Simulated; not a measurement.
# Angle-resolved view of the (001) face of hcp Lu (6-atom slab), part 3 of 3

How far below the vacuum do the levels of the (001) face of hcp Lu (6-atom slab) lie, and where along the normal do they sit?

DFT, PBE, plane-wave PAW, default files, scalar-relativistic (the session's first sound run).

So far, work function, upper face (eV): step 3 (relaxation) 3.38; step 4 (layer-resolved bands, DOS and potential) 3.38.

## (5) With spin–orbit coupling

This step: DFT, PBE, plane-wave PAW, default files, with spin-orbit coupling.

Spin–orbit coupling splits and shifts levels of heavy atoms, so the bands are solved again with spinors.

input.yaml

```yaml
crystal:
  lattice:
    - [3.5031, 0.0, 0.0]
    - [-1.75155, 3.033773592, 0.0]
    - [0.0, 0.0, 26.87725]
  atoms:
    - { symbol: Lu, position: [0.3333333333, 0.6666666667, 0.7538968381] }
    - { symbol: Lu, position: [0.6666666667, 0.3333333333, 0.6537708731] }
    - { symbol: Lu, position: [0.3333333333, 0.6666666667, 0.551631956] }
    - { symbol: Lu, position: [0.6666666667, 0.3333333333, 0.448368044] }
    - { symbol: Lu, position: [0.3333333333, 0.6666666667, 0.3462291269] }
    - { symbol: Lu, position: [0.6666666667, 0.3333333333, 0.2461031619] }
kpoints:
  mp_grid: { grid: [12, 12, 1] }
  band_path:
    path:
      - [0.3333333333333, 0.3333333333333, 0.0]
      - [0.0, 0.0, 0.0]
      - [0.5, 0.0, 0.0]
      - [0.3333333333333, 0.3333333333333, 0.0]
    npoints: 20
scf:
  occupations: { method: fermi_dirac, width: 0.05 }
  n_extra_bands: 22
hamiltonian:
  xc: pbe
  pseudopotentials: { kind: paw_fr }
output:
  forces: true
  write_potential: true
  volumetric_format: []
  fatbands: true
magnetization:
  noncollinear: true
  spin_orbit: true
```

Launch:

```sh
> dft run input.yaml --threads 4 --pin off --max-ram 14336MiB --backend cpu --events-out ev --progress --plain --runs-dir out
```

Numbers of over 12 decimals in the logs are rounded to 6 here.

The log of the run:

```text
[...]
non-collinear run that drives no moment, with spin-orbit: no starting moment large enough to seed its density (crystal.atoms[].spin), no starting occupations that ask for one, no magnetisation constraint and no magnetic field, so the semilocal B_xc is pinned to zero
Crystal: 6 atoms, lattice volume = 285.641 Å³
Basis set: ecut = 420 eV, 5567 PW (Γ), exchange–correlation on 48×48×360 points (8 copies of the dense FFT grid, shifted against one another)
Bands: 172, of which v1, the nominal top of the filled ones, is band 150 counted from 1 (149 counted from 0)
Symmetry: 12 space group operations + 12 with time reversal
[...]
k-points: 19 of 144
Projection manifold: j_resolved (fully-relativistic pseudo-atomic orbitals)
[...]
SCF iter   1: F=—  HF=-88498.114610 eV  |F-HF|=—  |Δ(HF+E_count)|=         —  Δρ=2.27e-2  dr2=3.97e1  dr2_m=0.00e0 (ungated)  ethr=3.10e-3  |M|=0.00e0 ∫|m|=0.00e0 μB  |m|>n=0.0e0 m-floor=0.0e0 τ_xc=0.0e0  β_m=1.00  ⟨swp⟩=7.9  Hψ=9146  notcnv=0
[...]
spin=Noncollinear: LDOS preconditioning applied to the charge; magnetization (m_x, m_y, m_z) channels mix plain (no charge-response kernel on spin).
SCF iter   2: F=—  HF=-88497.532211 eV  |F-HF|=—  |Δ(HF+E_count)|=   5.82e-1  Δρ=2.65e-2  dr2=5.92e1  dr2_m=0.00e0 (ungated)  ethr=3.10e-3  |M|=0.00e0 ∫|m|=0.00e0 μB  |m|>n=0.0e0 m-floor=0.0e0 τ_xc=0.0e0  β_m=0.52  ⟨swp⟩=8.3  Hψ=4222  notcnv=0  defer=172
[...]
SCF iter  16: F=-88495.926329 eV  HF=-88495.926329 eV  |F-HF|=1.94e-8  |Δ(HF+E_count)|=   2.89e-8  Δρ=1.76e-6  dr2=1.15e-8  dr2_m=0.00e0 (ungated)  ethr=4.05e-11  |M|=0.00e0 ∫|m|=0.00e0 μB  |m|>n=0.0e0 m-floor=0.0e0 τ_xc=0.0e0  ⟨swp⟩=11.7  Hψ=15647  notcnv=0
SCF 1 converged in 16 iterations: F = -88495.926329 eV  dr2 = 1.15e-8
[...]
SCF converged after 16 iterations
Magnetization: |M| = 0.0000 μB,  M = (+0.0000, +0.0000, +0.0000) μB
Absolute magnetization: 0.0000 μB (∫|m|)
  site 0: m = (+0.0000, +0.0000, +0.0000) μB, |m| = 0.0000 μB  (R = 1.39 Å)
  site 1: m = (+0.0000, +0.0000, +0.0000) μB, |m| = 0.0000 μB  (R = 1.39 Å)
  site 2: m = (+0.0000, +0.0000, +0.0000) μB, |m| = 0.0000 μB  (R = 1.41 Å)
  site 3: m = (+0.0000, +0.0000, +0.0000) μB, |m| = 0.0000 μB  (R = 1.41 Å)
  site 4: m = (+0.0000, +0.0000, +0.0000) μB, |m| = 0.0000 μB  (R = 1.39 Å)
  site 5: m = (+0.0000, +0.0000, +0.0000) μB, |m| = 0.0000 μB  (R = 1.39 Å)
Free energy (F): -88495.926329 eV
[...]
Internal energy: -88495.817412 eV  (E = F + TS)
E sigma→0 (E₀):  -88495.871871 eV
Entropy (-TS):   -0.108917 eV (-18.153 meV/atom)
Fermi energy:    7.213732 eV
[...]
--- Forces (eV/Å), atoms counted from 1 ---
  atom   1  Lu    -0.00000000     0.00000000    -0.01542571
  atom   2  Lu     0.00000000    -0.00000000     0.00119754
  atom   3  Lu     0.00000000     0.00000000    -0.08077736
  atom   4  Lu     0.00000000    -0.00000000     0.08077736
  atom   5  Lu     0.00000000     0.00000000    -0.00119754
  atom   6  Lu    -0.00000000    -0.00000000     0.01542571
  max |Σ_I F_I| component: 4.63e-18 eV/Å
--- Band table (eV; the first three rows and the last of 19) ---
  k-point 0: bands = [... 146 lower, 7.2959, 7.2959, 7.8097, 7.8097, 8.0899, 8.0899, 8.5774, 8.5774, ... 18 higher]
  k-point 1: bands = [... 146 lower, 7.3228, 7.3228, 7.6957, 7.6957, 7.9947, 7.9947, 8.5224, 8.5224, ... 18 higher]
  k-point 2: bands = [... 146 lower, 7.3350, 7.3350, 7.4194, 7.4194, 7.7896, 7.7896, 8.3255, 8.3255, ... 18 higher]
  k-point 18: bands = [... 146 lower, 6.6837, 6.6837, 6.8274, 6.8274, 6.8718, 6.8718, 7.0342, 7.0342, ... 18 higher]
```

Run time: 11 min. Hardware: 4 threads of Arm Neoverse V1, shared host; peak memory 4.3 GiB.

This step gave:

| Quantity | Value |
| --- | --- |
| free energy | -88495.9263 eV |
| energy at zero smearing | -88495.8719 eV |
| smearing term TS | 0.1089 eV |
| Fermi energy | 7.214 eV |
| work function, upper face | 3.388 eV |
| work function, lower face | 3.388 eV |

Electronic bands along the path, in eV, zero at the Fermi level; # counts the bands kept:

```csv
point,#17,#18,#21,#22,#23,#24,#25,#26
K,-0.61,-0.61,-0.39,-0.39,-0.34,-0.34,-0.18,-0.18
halfway,-0.23,-0.23,0.02,0.02,0.27,0.27,0.30,0.30
Γ,0.08,0.08,0.60,0.60,0.88,0.88,1.36,1.36
halfway,-0.16,-0.16,0.05,0.05,0.37,0.37,0.58,0.58
M,-0.69,-0.69,-0.29,-0.29,-0.09,-0.09,-0.07,-0.07
halfway,-0.58,-0.58,-0.28,-0.28,-0.07,-0.07,0.08,0.08
K,-0.61,-0.61,-0.39,-0.39,-0.34,-0.34,-0.18,-0.18
```

Side by side:

| quantity | this run | base run | difference |
| --- | --- | --- | --- |
| work function, upper face (eV) | 3.388 | 3.3786 | 0.00940 |
| work function, lower face (eV) | 3.388 | 3.3786 | 0.00940 |

Of the bands kept, 10 cross the Fermi level on this path (spinor bands, one electron each).

## (6) Before relaxation

This step: DFT, PBE, plane-wave PAW, default files, scalar-relativistic.

The unrelaxed cell shows how much of the result comes from relaxation.

input.yaml

```yaml
crystal:
  lattice:
    - [3.5031, 0.0, 0.0]
    - [-1.75155, 3.033773592, 0.0]
    - [0.0, 0.0, 26.87725]
  atoms:
    - { symbol: Lu, position: [0.333333333, 0.666666667, 0.758159782] }
    - { symbol: Lu, position: [0.666666667, 0.333333333, 0.654895869] }
    - { symbol: Lu, position: [0.333333333, 0.666666667, 0.551631956] }
    - { symbol: Lu, position: [0.666666667, 0.333333333, 0.448368044] }
    - { symbol: Lu, position: [0.333333333, 0.666666667, 0.345104131] }
    - { symbol: Lu, position: [0.666666667, 0.333333333, 0.241840218] }
kpoints:
  mp_grid: { grid: [12, 12, 1] }
scf:
  occupations: { method: fermi_dirac, width: 0.05 }
  n_extra_bands: 11
hamiltonian:
  xc: pbe
  pseudopotentials: { kind: paw }
output:
  forces: true
  write_potential: true
  volumetric_format: []
  dos:
    projected: true
    de: 0.05
    e_range: [-30, 12]
    method: { smearing: { sigma: 0.15, scheme: gaussian } }
  eigenstates:
    kpoints:
      - [0.33333333, 0.33333333, 0.0]
      - [0.31666667, 0.31666667, 0.0]
      - [0.3, 0.3, 0.0]
      - [0.28333333, 0.28333333, 0.0]
      - [0.26666667, 0.26666667, 0.0]
      - [0.25, 0.25, 0.0]
      # [... 40 more points ...]
      - [0.36666667, 0.26666667, 0.0]
      - [0.35, 0.3, 0.0]
    e_range: [-8.0, 4.0]
    unfold:
      supercell_matrix: [[1, 0, 0], [0, 1, 0], [0, 0, 1]]
      layers:
        axis: 3
        edges: [0.093015, 0.293472, 0.448368, 0.551632, 0.706528, 0.906985]
```

The log of the run:

```text
[...]
Crystal: 6 atoms, lattice volume = 285.641 Å³
Basis set: ecut = 420 eV, 5567 PW (Γ), exchange–correlation on 48×48×360 points (8 copies of the dense FFT grid, shifted against one another)
Bands: 86, of which v1, the nominal top of the filled ones, is band 75 counted from 1 (74 counted from 0)
Symmetry: 12 space group operations
[...]
k-points: 19 of 144
[...]
SCF iter   1: F=—  HF=-88393.115871 eV  |F-HF|=—  |Δ(HF+E_count)|=         —  Δρ=5.34e-3  dr2=3.34e0  ethr=1.77e-3  ⟨swp⟩=6.9  Hψ=6192  notcnv=0
[...]
SCF iter  11: F=-88393.053323 eV  HF=-88393.053323 eV  |F-HF|=6.84e-8  |Δ(HF+E_count)|=   7.58e-8  Δρ=2.90e-6  dr2=5.98e-8  ethr=6.67e-11  ⟨swp⟩=17.4  Hψ=17521  notcnv=0
SCF 1 converged in 11 iterations: F = -88393.053323 eV  dr2 = 5.98e-8
[...]
SCF converged after 11 iterations
Free energy (F): -88393.053323 eV
[...]
Internal energy: -88392.940566 eV  (E = F + TS)
E sigma→0 (E₀):  -88392.996945 eV
Entropy (-TS):   -0.112757 eV (-18.793 meV/atom)
Fermi energy:    7.225712 eV
[...]
--- Forces (eV/Å), atoms counted from 1 ---
  atom   1  Lu    -0.00000000     0.00000000    -0.16088623
  atom   2  Lu    -0.00000000    -0.00000000     0.10698371
  atom   3  Lu    -0.00000000     0.00000000    -0.02980922
  atom   4  Lu     0.00000000    -0.00000000     0.02980922
  atom   5  Lu     0.00000000     0.00000000    -0.10698371
  atom   6  Lu     0.00000000    -0.00000000     0.16088623
  max |Σ_I F_I| component: 2.78e-17 eV/Å
--- Band table (eV; the first three rows and the last of 19) ---
  k-point 0: bands = [... 71 lower, 4.6096, 7.3067, 7.3095, 7.7811, 7.9926, 8.4630, 9.0684, 9.2042, ... 7 higher]
  k-point 1: bands = [... 71 lower, 4.7771, 7.3178, 7.3282, 7.6761, 7.9239, 8.4278, 8.9114, 8.9608, ... 7 higher]
  k-point 2: bands = [... 71 lower, 5.2377, 7.2761, 7.3030, 7.4437, 7.7846, 8.3089, 8.3867, 8.4344, ... 7 higher]
  k-point 18: bands = [... 71 lower, 6.6190, 6.6855, 6.7265, 6.7725, 6.9759, 6.9759, 7.5562, 7.5562, ... 7 higher]
```

Elapsed: 26 s, on 4 threads; peak memory 1.2 GiB; 1.7 min of CPU time.

This step gave:

```
free energy                                    : -88393.0533 eV
energy at zero smearing                        : -88392.9969 eV
smearing term TS                               : 0.1128 eV
Fermi energy                                   : 7.226 eV
share of occupied states in no projected shell : 0.0032 of the occupied states in the window
DOS at the Fermi level                         : 13.35 states/eV/cell
work function, upper face                      : 3.433 eV
work function, lower face                      : 3.433 eV
```

A(k,E), total over k along the path and E. Zero: Fermi level.

Values in eV⁻¹, 12 rows by 16 columns, each cell a mean:
```
 1.7  3.4  4.9  4.8  4.7  5.4  4.7  5.1  5.1  4.6  4.8  4.6  4.4  4.4  3.2  1.7
 6.1  4.3  2.7  3.6  4.2  2.9  2.9  2.9  3.4  4.3  3.0  2.6  2.9  3.8  5.4  6.2
 6.1  7.1  7.0  5.0  3.4  2.7  2.4  2.5  3.1  3.8  5.1  4.8  4.3  4.5  5.2  6.0
 7.4  4.1  2.6  1.6  0.6  0.4  0.4  0.4  0.5  0.9  2.1  2.8  2.6  2.9  4.9  7.6
 1.3  2.9  1.9  1.6  1.3  0.5  0.4  0.4  0.9  1.6  1.8  2.7  4.0  4.6  3.6  1.2
 0.5  1.3  2.4  1.7  1.6  1.7  1.5  1.6  1.8  1.6  2.0  3.1  3.0  2.0  0.7  0.5
 0.8  0.9  2.0  2.4  2.0  1.9  2.0  1.9  1.9  2.1  2.8  1.6  1.0  0.9  0.8  0.8
 3.3  3.3  3.5  4.8  4.8  4.5  4.5  4.5  4.6  5.1  4.1  3.4  3.4  3.3  3.3  3.3
30.1 30.1 30.1 30.3 31.7 31.8 31.5 31.7 31.9 31.0 30.2 30.1 30.1 30.1 30.1 30.1
14.1 14.1 14.2 14.2 14.4 15.4 15.9 15.7 14.8 14.2 14.2 14.1 14.1 14.1 14.1 14.1
 1.2  1.2  1.2  1.2  1.3  1.3  1.4  1.4  1.3  1.3  1.2  1.2  1.2  1.2  1.2  1.2
 0.4  0.4  0.4  0.5  0.5  0.5  0.5  0.5  0.5  0.5  0.4  0.4  0.4  0.4  0.4  0.4
```
Columns: k along the path (Å⁻¹) from 0 to 2.83; rows upwards: E (eV) from -7.7 to 1.92.

Peaks of A(k,E) at the labelled points: for each region the eleven nearest the zero at most, each over 6 % of that point's highest, and the highest may be left out; weight and spread sum the levels within three half widths or 0.3 eV, so near peaks share levels. Peaks of the spectral function:

```csv
point,weight on,E (eV),A (1/eV),weight near the peak,rms spread of levels (eV)
K,total,-5.48,32.94,14,0.017
K,total,-4.88,56.28,28,0.046
K,total,-0.6,12.76,11,0.215
K,total,0.36,6.732,6,0.191
K,total,0.6,7.552,6,0.191
K,total,1.1,5.758,4,0.161
K,top,-5.48,14.67,6.994,0.017
K,top,-0.64,1.7,1.334,0.227
K,top,-0.26,1.107,0.886,0.173
K,top,0.58,2.711,1.91,0.167
K,top,1.1,1.267,0.832,0.161
K,middle,-4.92,14.54,7,0.023
K,middle,-0.54,2.537,2.066,0.189
K,middle,0.8,1.034,0.758,0.162
K,middle,1.1,1.022,0.756,0.161
Γ,total,-5.48,34.79,16,0.093
Γ,total,-4.88,57.38,29,0.053
Γ,total,0.08,4.772,2,0.001
Γ,top,-5.48,14.84,7.276,0.046
Γ,top,0.08,1.947,0.883,0.001
Γ,middle,-5.82,1.002,0.294,0.096
Γ,middle,-4.92,14.52,7.232,0.038
M,total,-5.48,32.74,14,0.02
M,total,-4.88,56.02,28,0.048
M,total,-2.24,5.576,4,0.177
M,total,-1.6,4.368,3,0.173
M,total,-0.1,5.972,4,0.15
M,total,0.52,5.032,2,0.003
M,total,1.34,5.92,4,0.183
M,total,1.76,4.035,5,0.318
M,top,-5.48,14.57,6.994,0.02
M,top,-1.84,1.006,0.961,0.247
M,top,0.52,2.051,0.923,0.003
M,top,1.32,1.075,0.574,0.176
M,middle,-4.92,14.45,7,0.026
M,middle,-2.28,1.153,0.682,0.172
M,middle,-0.1,1.379,0.73,0.1
M,middle,1.46,1.207,0.715,0.136
```

Maxima picked by a test of local sharpness, so broad peaks and shoulders can be missing; peaks within 0.45 eV of a curve's cut are left out. Valence peaks, by row:

| photon energy (eV) | binding energy (eV) | height (% of the maximum within 13 eV) | main shell | its share (%) |
| --- | --- | --- | --- | --- |
| 21.2 | 5.45 | 18.93 | Lu 4f | 96.54 |
| 21.2 | 4.9 | 30.9 | Lu 4f | 94.25 |
| 21.2 | 1.45 | 37.03 | Lu 5d | 99.53 |
| 21.2 | 1.1 | 37 | Lu 5d | 99.6 |
| 21.2 | 0.2 | 100 | Lu 5d | 99.6 |
| 40.8 | 27.15 | 165.4 | Lu 5p | 99.41 |
| 40.8 | 5.45 | 97.97 | Lu 4f | 99.42 |
| 40.8 | 4.9 | 100 | Lu 4f | 98.82 |
| 40.8 | 1.45 | 23.33 | Lu 5d | 98.08 |
| 40.8 | 1.1 | 23.03 | Lu 5d | 98.37 |
| 40.8 | 0.2 | 63.38 | Lu 5d | 99.33 |
| 100 | 5.45 | 84.76 | Lu 4f | 99.98 |
| 100 | 4.9 | 100 | Lu 4f | 99.97 |
| 1487 | 26.85 | 6.266 | Lu 5p | 99.58 |
| 1487 | 5.45 | 56.26 | Lu 4f | 99.96 |
| 1487 | 4.9 | 100 | Lu 4f | 99.96 |
| 5950 | 26.85 | 81.72 | Lu 5p | 99.84 |
| 5950 | 5.45 | 54.72 | Lu 4f | 99.51 |
| 5950 | 4.9 | 100 | Lu 4f | 99.54 |
| 5950 | 0.2 | 6.081 | Lu 5d | 92.64 |

The planar mean, electrostatic potential oscillates, so the rows of the table below give means over windows of 2.76 Å about each position, cut where the curve ends. Its maxima inside the range that stand out by 2 % of the span (Å: eV): 7.9: 0.691, 10.6: 0.531, 13.4: 0.543, 16.3: 0.531, 19.0: 0.691. Its minima: 6.4: -16.9, 9.3: -16.5, 12.1: -16.6, 14.8: -16.6, 17.6: -16.5, 20.5: -16.9.

From the Fermi level. Table of planar mean, electrostatic potential by z; means over each step:

z (Å), planar mean, electrostatic potential (eV) and a bar from the least value:
```
     1.38        3.4 ##############################
     4.14        2.4 ###########################
     6.90       -7.3 
     9.66       -6.9 #
    12.42       -7.0 #
    15.18       -7.0 #
    17.94       -6.9 #
    20.70       -7.2 
    23.46        3.2 #############################
    26.22        3.4 ##############################
```

Spectra as before, but with a recipe of its own (widths, and in some runs the light), which changes peak heights and what is resolved: Gaussian 0.15 eV, Lorentzian 0.05 eV plus 0.03 times the binding energy, linear light, analyser at 54.7°, emission 0° from the normal, Fermi edge at 300 K; some photon energies differ too.

Levels are drawn here with a half width of 0.15 eV, so heights of A(k,E) don't compare between steps with other widths.

Side by side:

| quantity | this run | base run | difference |
| --- | --- | --- | --- |
| work function, upper face (eV) | 3.4329 | 3.3786 | 0.0543 |
| work function, lower face (eV) | 3.4329 | 3.3786 | 0.0543 |
| DOS at the Fermi level (states/eV/cell) | 13.354 | 13.268 | 0.0862 |

The two runs differ clearly in the work function, upper face: 3.43 eV against 3.38 eV.

## (7) What came out

```
work function                                                                 : 3.38 eV
Lu 5d centre of the filled part above −10 eV, from the plotted curve, layer 1 : -1.15 eV
Lu 5d centre of the filled part above −10 eV, from the plotted curve, layer 3 : -1.27 eV
```

**Reading.** The Fermi level of the (001) face of hcp Lu (6-atom slab) lies 3.38 eV below the vacuum. Only the strongest levels a point were stored, too few to count surface states. At 21.2 eV the valence spectrum has its highest listed peaks within 10.8 eV at 0.2 eV (Lu 5d), 4.8 eV (Lu 4f) and 5.3 eV (Lu 4f). At 1486.7 eV the valence spectrum has its highest listed peak within 13 eV at 4.8 eV (Lu 4f). The shell named is the one with most of the intensity, cross sections included, not always the one with most states there. With spin-orbit coupling on, the work function stays within 0.02 eV. With the starting positions, the work function moves from 3.38 to 3.43 eV. Semilocal functionals put filled localised shells such as Lu 4f too near the top of the filled states. Small or evenly spaced maxima in the DOS and spectra can be ripples of the k-mesh or the slab's few quantum-well levels. The slab's own atoms span 13.6 Å, so bulk bands appear as a few quantum-well levels, and states of the two faces can mix.

[Logs are printed without paths, hosts, clocks, repeated set-up lines and the standing remarks that a program may print on its own settings, such as how far it seeks lower states.]

[Hosts, paths, dates, database ids (printed as entryN), source tags and the programs' standing remarks are cut or masked in the printed files.]

[Maps of the electrostatic potential energy from the program leave out the sawtooth potential of an applied field or a dipole correction, so their vacuum need not be flat; work functions include it.]
